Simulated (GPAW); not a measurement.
Consider Na2S (Fm-3m).

```xyz
3
Lattice="0.0000 3.2735 3.2735 3.2735 0.0000 3.2735 3.2735 3.2735 0.0000" Properties=species:S:1:pos:R:3 pbc="T T T"
S     0.0000    0.0000    0.0000
Na    4.9102    4.9102    4.9102
Na    1.6367    1.6367    1.6367
```

Absorber: atom 1, with 8 Na at 2.83 Å (cubic, site symmetry m-3m). Method: GPAW, PBE, full core hole (charged cell), 12-atom cell with 6.5 Å between holes, 4×4×4 k points, dipole transitions, Gaussian full width 0.9 eV up to 4 eV, rising linearly to 3.5 eV at 25 eV.

The database entry behind the starting cell differs from later determinations by our own check (about 0.15 % long), so it need not match the best structure at ambient conditions.

Q: Where do the maxima of the S K edge fall?

Main maxima up to 24 eV above the zero (height): 2.2 eV (0.89), 4.6 eV (2.12), 10.4 eV (1.74) and 14.8 eV (1.24). A K edge sees empty p states on the absorber. The total-energy difference plus the lowest empty eigenvalue puts the zero at 2482.37 eV. One term is added: -16.94 eV, since the hole is spin-paired here and a spin-polarised one costs that much less in the free atom (computed apart). The photon energy is then 2465.43 eV. The functional and the charged cell's background leave an error of a few eV in such absolute values.

The S K spectrum (energy from the lowest empty level; intensity scaled to a mean of 1 over the first 20 eV):

| E (eV) | intensity |
| --- | --- |
| -2.00 | 0.00 |
| -1.25 | 0.00 |
| -0.50 | 0.00 |
| 0.25 | 0.03 |
| 1.00 | 0.18 |
| 1.75 | 0.68 |
| 2.50 | 0.85 |
| 3.25 | 1.01 |
| 4.00 | 1.86 |
| 4.75 | 2.07 |
| 5.50 | 1.18 |
| 6.25 | 0.46 |
| 7.00 | 0.47 |
| 7.75 | 0.54 |
| 8.50 | 0.72 |
| 9.25 | 1.12 |
| 10.00 | 1.65 |
| 10.75 | 1.66 |
| 11.50 | 1.27 |
| 12.25 | 0.99 |
| 13.00 | 0.94 |
| 13.75 | 1.04 |
| 14.50 | 1.21 |
| 15.25 | 1.20 |
| 16.00 | 1.02 |
| 16.75 | 0.92 |
| 17.50 | 0.91 |
| 18.25 | 0.92 |
| 19.00 | 0.93 |
| 19.75 | 0.92 |
| 20.50 | 0.85 |
| 21.25 | 0.75 |
| 22.00 | 0.66 |
| 22.75 | 0.58 |
| 23.50 | 0.50 |
| 24.25 | 0.45 |
| 25.00 | 0.43 |
| 25.75 | 0.46 |
| 26.50 | 0.56 |
| 27.25 | 0.70 |
| 28.00 | 0.83 |
| 28.75 | 0.94 |
| 29.50 | 1.03 |
| 30.25 | 1.08 |
| 31.00 | 1.08 |
| 31.75 | 1.04 |

The mesh is coarse (0.24 Å⁻¹ between points), so small maxima may be mesh ripples. The structure is a published determination, not relaxed.

Wall times of the underlying runs (GPAW, PBE, Na2S, cutoff 500 eV), all on 4 MPI ranks of Arm Neoverse V2, shared host:

| run | atoms | k-mesh | spectrum's k-mesh | empty bands | core hole | wall time |
| --- | --- | --- | --- | --- | --- | --- |
| SCF | 3 | 7×7×7 | – | – | – | 4.8 s |
| core-level spectrum | 12 | 3×3×3 | 4×4×4 | 169 | FCH | 2.2 min |

[Banner, clock and machine lines of the logs are left out without a mark of their own.]

[Logs are printed without paths, hosts, clocks, repeated set-up lines and the standing remarks that a program may print on its own settings, such as how far it seeks lower states.]

[Hosts, paths, dates, database ids (printed as entryN), source tags and the programs' standing remarks are cut or masked in the printed files.]

[Lists of maxima count a maximum above −3 eV only where it reaches 4 % of the highest in the window and stands out from its surroundings by 2 % of it (1.5 % where it reaches 55 %); shoulders and weaker maxima are passed over, and of the rest the first, up to two pre-edge ones and the few strongest are named.]
